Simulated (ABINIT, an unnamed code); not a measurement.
# NaHO (R3m): G0W0 with ABINIT, start to end, part 3 of 3

Wanted: ground state, empty states, screening and self-energy for NaHO (R3m).

ABINIT 10.8.3.22 (patched build); LDA and many-body steps on it, plane waves. Known limits of the many-body steps: not at the basis limit; coarse k mesh.

So far. Step 3 (Bands along the symmetry lines): The gap is 3.075 eV, as in the run before at this level. Step 4 (Empty states on the mesh, 4×4×4 mesh, 63 bands): On this mesh the gap is 3.075 eV.

### 5. Screening, 4×4×4 mesh, 59 bands, screening to 176.9 eV

The RPA dielectric matrix is built and inverted for each q.

This step: RPA screening on LDA, plane waves, norm-conserving pseudopotentials.

Input file run.abi:

```
acell 3*1.0 Angstrom
rprim 
  1.905653384186 1.100229494321 2.540512334809
  -1.905653384186 1.100229494321 2.540512334809
  -0.000000000000 -2.200458988704 2.540512334782
ntypat 3
znucl 11 1 8
natom 3
typat 1 2 3
xred 
  0.014030000000 0.014030000000 0.014030000000
  0.613306000000 0.613306000000 0.613306000000
  0.485869000000 0.485869000000 0.485869000000
pp_dirpath "pseudos"
pseudos "Na.upf, H.upf, O.upf"
ecut 38
ngkpt 4 4 4
nshiftk 1
shiftk 0 0 0
kptopt 1
chksymbreak 0
istwfk *1
occopt 1
irdwfk 1
optdriver 3
nband 59
ecuteps 6.5
inclvkb 2
awtr 1
symchi 1
indata_prefix "in"
outdata_prefix "out"
tmpdata_prefix "tmp"
```

Launch:

```sh
$ abinit run.abi > log
```

Numbers of over 12 decimals in the logs are rounded to 6 here.

What it wrote:

```text
.Version 10.8.3.22 of ABINIT. v10.8.2 released Aug 2026.

 Symmetries : space group R3 m (#160); Bravais hR (rhombohedral)
[... echo of the input left out ...]
== DATASET  1 ==================================================================
-   mpi_nproc: 1, omp_nthreads: -1 (-1 if OMP is not activated)

--- !DatasetInfo
iteration_state: {dtset: 1, }
dimensions: {natom: 3, nkpt: 13, mband: 59, nsppol: 1, nspinor: 1, nspden: 1, mpw: 2428, }
cutoff_energies: {ecut:  38.0, pawecutdg:  -1.0, }
electrons: {nelect:   1.60000000E+01, charge:   0.00000000E+00, occopt:   1.00000000E+00, tsmear:   1.00000000E-02, }

 SCREENING: Calculation of the susceptibility and dielectric matrices

 Based on a program developped by R.W. Godby, V. Olevano, G. Onida, and L. Reining.
 Incorporated in ABINIT by V. Olevano, G.-M. Rignanese, and M. Torrent.
.Using double precision arithmetic ; gwpc =  8

[... cell and pseudopotentials left out ...]
--------------------------------------------------------------------------------

 ==== K-mesh for the wavefunctions ====
 Number of points in the irreducible wedge :    13
[... list of points left out ...]
 Together with  6 symmetry operations and time-reversal symmetry
 yields    64 points in the full Brillouin Zone.

 ==== Q-mesh for the screening function ====
 Number of points in the irreducible wedge :    13
[... list of points left out ...]
 Together with  6 symmetry operations and time-reversal symmetry
 yields    64 points in the full Brillouin Zone.

 setmesh: FFT mesh size selected  =    25x   25x   25
          total number of points  =        15625

 vcoul_init : cutoff-mode = AUXILIARY_FUNCTION
 q-points for optical limit:   1
     1)      0.000010    0.000020    0.000030

- screening: taking advantage of time-reversal symmetry
- Maximum band index for partially occupied states nbvw = 8
- Remaining bands to be divided among processors   nbcw = 51
- Number of bands treated by each node ~51

 Number of electrons calculated from density =   16.0000; Expected =   16.0000
 average of density, n =  0.074186
 r_s =    1.4764
 omega_plasma =   26.2735 [eV]

 calculating chi0 at frequencies [eV] :
  1    0.000000E+00    0.000000E+00
  2    0.000000E+00    2.627347E+01

--------------------------------------------------------------------------------
  q-point number  1        q = ( 0.000000, 0.000000, 0.000000) [r.l.u.]
--------------------------------------------------------------------------------
[... chi0 elements left out ...]
 For q-point:  0.000010 0.000020 0.000030
  dielectric constant =   2.3729
  dielectric constant without local fields =   2.6074

  Average fulfillment of the sum rule on Im[epsilon] for q-point    1 :     49.16  [%]
[... wings left out ...]
  q-point number  2        q = ( 0.250000, 0.000000, 0.000000) [r.l.u.]
--------------------------------------------------------------------------------
[... chi0 elements left out ...]
  Average fulfillment of the sum rule on Im[epsilon] for q-point    2 :     63.41  [%]

 [... 11 further q-points ...]
```

Numbers from this step:

- ε∞ with local fields, on this mesh, along the program's q direction: 2.373
- the same without local fields: 2.607
- plasma frequency: 26.27 eV
- plane waves in the screening matrix: 161

Local fields lower ε∞ by 9 %. On a Γ-centred mesh this coarse the value itself is usually too large, while a short band sum pulls it down.

### 6. Self-energy, 4×4×4 mesh, 59 bands, screening to 176.9 eV

The self-energy is evaluated for the states that the input lists, and the levels follow from it, in one-shot runs by the linearised quasiparticle equation.

This step: G0W0 on LDA, plane waves, norm-conserving pseudopotentials.

run.abi, as its differences from that of step 5:

```diff
@@ -24,8 +24,15 @@
 irdwfk 1
-optdriver 3
+optdriver 4
 nband 59
+gwcalctyp 0
+ecutsigx 38
+symsigma 1
+nkptgw 1
+kptgw 
+  0.0000000000 0.0000000000 0.0000000000
+bdgw 
+  7 11
 ecuteps 6.5
-inclvkb 2
-awtr 1
-symchi 1
+irdscr 1
+ppmodel 1
 indata_prefix "in"
```

Launch:

```sh
$ abinit run.abi > log
```

What it wrote:

```text
.Version 10.8.3.22 of ABINIT. v10.8.2 released Aug 2026.

 Symmetries : space group R3 m (#160); Bravais hR (rhombohedral)
[... echo of the input left out ...]
== DATASET  1 ==================================================================
-   mpi_nproc: 1, omp_nthreads: -1 (-1 if OMP is not activated)

--- !DatasetInfo
iteration_state: {dtset: 1, }
dimensions: {natom: 3, nkpt: 13, mband: 59, nsppol: 1, nspinor: 1, nspden: 1, mpw: 2428, }
cutoff_energies: {ecut:  38.0, pawecutdg:  -1.0, }
electrons: {nelect:   1.60000000E+01, charge:   0.00000000E+00, occopt:   1.00000000E+00, tsmear:   1.00000000E-02, }

 SIGMA: Calculation of the GW corrections

 Based on a program developped by R.W. Godby, V. Olevano, G. Onida, and L. Reining.
 Incorporated in ABINIT by V. Olevano, G.-M. Rignanese, and M. Torrent.
.Using double precision arithmetic ; gwpc =  8

[... cell and pseudopotentials left out ...]
--------------------------------------------------------------------------------

 ==== K-mesh for the wavefunctions ====
 Number of points in the irreducible wedge :    13
[... list of points left out ...]
 Together with  6 symmetry operations and time-reversal symmetry
 yields    64 points in the full Brillouin Zone.

 ==== Q-mesh for screening function ====
 Number of points in the irreducible wedge :    13
[... list of points left out ...]
 Together with  6 symmetry operations and time-reversal symmetry
 yields    64 points in the full Brillouin Zone.

 vcoul_init : cutoff-mode = AUXILIARY_FUNCTION
 q-points for optical limit:   1
     1)      0.000010    0.000020    0.000030
 setmesh: FFT mesh size selected  =    36x   36x   36
          total number of points  =        46656

 Number of electrons calculated from density =   16.0000; Expected =   16.0000
 average of density, n =  0.074186
 r_s =    1.4764
 omega_plasma =   26.2735 [eV]

 === KS Band Gaps ===
  >>>> For spin  1
   Minimum direct gap =   3.0749 [eV], located at k-point      :   0.0000  0.0000  0.0000
   Fundamental gap    =   3.0749 [eV], Top of valence bands at :   0.0000  0.0000  0.0000
                                       Bottom of conduction at :   0.0000  0.0000  0.0000
 SIGMA fundamental parameters:
 PLASMON POLE MODEL  1
 number of plane-waves for SigmaX                 2413
 number of plane-waves for SigmaC and W            161
 number of plane-waves for wavefunctions          2413
 number of bands                                    59
 number of independent spin polarizations            1
 number of spinorial components                      1
 number of k-points in IBZ                          13
 number of q-points in IBZ                          13
 number of symmetry operations                       6
 number of k-points in BZ                           64
 number of q-points in BZ                           64
 number of frequencies for dSigma/dE                 9
 frequency step for dSigma/dE [eV]                0.25
 number of omega for Sigma on real axis              0
 max omega for Sigma on real axis  [eV]           0.00
 zcut for avoiding poles [eV]                     0.10

 EPSILON^-1 parameters (SCR file):
 dimension of the eps^-1 matrix on file            161
 dimension of the eps^-1 matrix used               161
 number of plane-waves for wavefunctions          2413
 number of bands                                    59
 number of q-points in IBZ                          13
 number of frequencies                               2
 number of real frequencies                          1
 number of imag frequencies                          1

 matrix elements of self-energy operator (all in [eV])

 Perturbative Calculation

--- !SelfEnergy_ee
iteration_state: {dtset: 1, }
kpoint     : [   0.000,    0.000,    0.000, ]
spin       : 1
KS_gap     :    3.075
QP_gap     :    6.027
Delta_QP_KS:    2.952
data: !SigmaeeData |
     Band     E0 <VxcDFT>   SigX SigC(E0)      Z dSigC/dE  Sig(E)    E-E0       E
        7  -0.702 -18.927 -24.865   4.124   0.785  -0.274 -20.351  -1.424  -2.126
        8  -0.702 -18.927 -24.865   4.124   0.785  -0.274 -20.351  -1.424  -2.126
        9   2.373 -10.279  -5.721  -2.788   0.863  -0.158  -8.751   1.528   3.901
       10  12.151  -7.750  -2.331  -3.469   0.868  -0.152  -6.058   1.693  13.844
       11  12.151  -7.750  -2.331  -3.469   0.868  -0.152  -6.058   1.693  13.844

== END DATASET(S) ==============================================================
================================================================================

 -outvars: echo values of variables after computation  --------
           etotal      0.0000000000E+00
            nband          59
             nkpt          13
          spgroup         160
 [... the other variables as echoed above ...]

 Calculation completed.
```

This step gave:

| Item | Value |
| --- | --- |
| G0W0 gap on the points computed | 6.027 eV |
| starting gap on the mesh | 3.075 eV |
| k of the valence top | 0, 0, 0 |
| k of the conduction bottom | 0, 0, 0 |
| Z at the valence top | 0.785 |
| Z at the conduction bottom | 0.863 |
| least direct G0W0 gap on the computed points | 6.027 eV |

The gap on the mesh goes from 3.07 eV to 6.03 eV, a correction of +2.95 eV.

Limits: finite bands, cutoff and mesh; coarse k mesh. v1 is the top filled band, c1 the lowest empty one. The levels before and after the correction (eV, zero at the valence-band top of each column):

|  | conduction bottom | valence top |
| --- | --- | --- |
| Kohn-Sham | 3.07 | 0.00 |
| G0W0 | 6.03 | 0.00 |

|  | level | energy (eV) |
| --- | --- | --- |
| Kohn-Sham | Γ v2-v1 | 0.000 |
| Kohn-Sham | Γ c1 | 3.075 |
| Kohn-Sham | Γ c2-c3 | 12.854 |
| G0W0 | Γ v2-v1 | 0.000 |
| G0W0 | Γ c1 | 6.027 |
| G0W0 | Γ c2-c3 | 15.970 |

### 8. Results

| Item | Value |
| --- | --- |
| LDA gap | 3.07 eV, direct |
| G0W0 gap on the mesh | 6.03 eV |
| GW settings | 4×4×4 mesh, 59 bands, screening to 176.9 eV, Godby-Needs plasmon pole |
| known limits | not at the basis limit; coarse k mesh |

**Reading.** G0W0 moves the gap on the mesh from 3.07 eV to 6.03 eV (+2.95 eV), with Z of 0.79 and 0.86 at the edges. Local fields lower the RPA ε∞ on this mesh from 2.61 to 2.37; a Γ-centred mesh this coarse tends to raise both, most where the direct gap is narrow, while a short band sum lowers them. Only 1 of the mesh's irreducible points was corrected, so a valley elsewhere could overtake. The dearest step here is «screening». Bands and cutoff are finite, so the gap is not at the basis limit. The miss can reach some tenths of an eV and take either sign; the mesh is an error of its own. In the G0W0 run levels were corrected at 1 k point alone, so a gap called «on the mesh» is the least over those, and an edge elsewhere would be missed. The 4×4×4 mesh is coarse for this cell, which bears on the long-range parts of exchange and screening.

[Paths, hosts, dates, memory and timing lines, banners, echoed tables and standing remarks are left out of the program output.]

[Logs are printed without paths, hosts, clocks, repeated set-up lines and the standing remarks that a program may print on its own settings, such as how far it seeks lower states.]

[Runs of the session that timed out or met a known fault of the program may be left out.]

[Hosts, paths, dates, database ids (printed as entryN), source tags and the programs' standing remarks are cut or masked in the printed files.]

[G0W0 gaps are taken among the corrected bands and points alone; a level outside them can change the order at an edge.]

[Where the unnamed code stands beside ABINIT at settings called matched, ABINIT's density can come from a denser mesh and the files from another edition; pairs whose starting gaps differed by over 0.03 eV were left out, so agreement reads better than it is.]
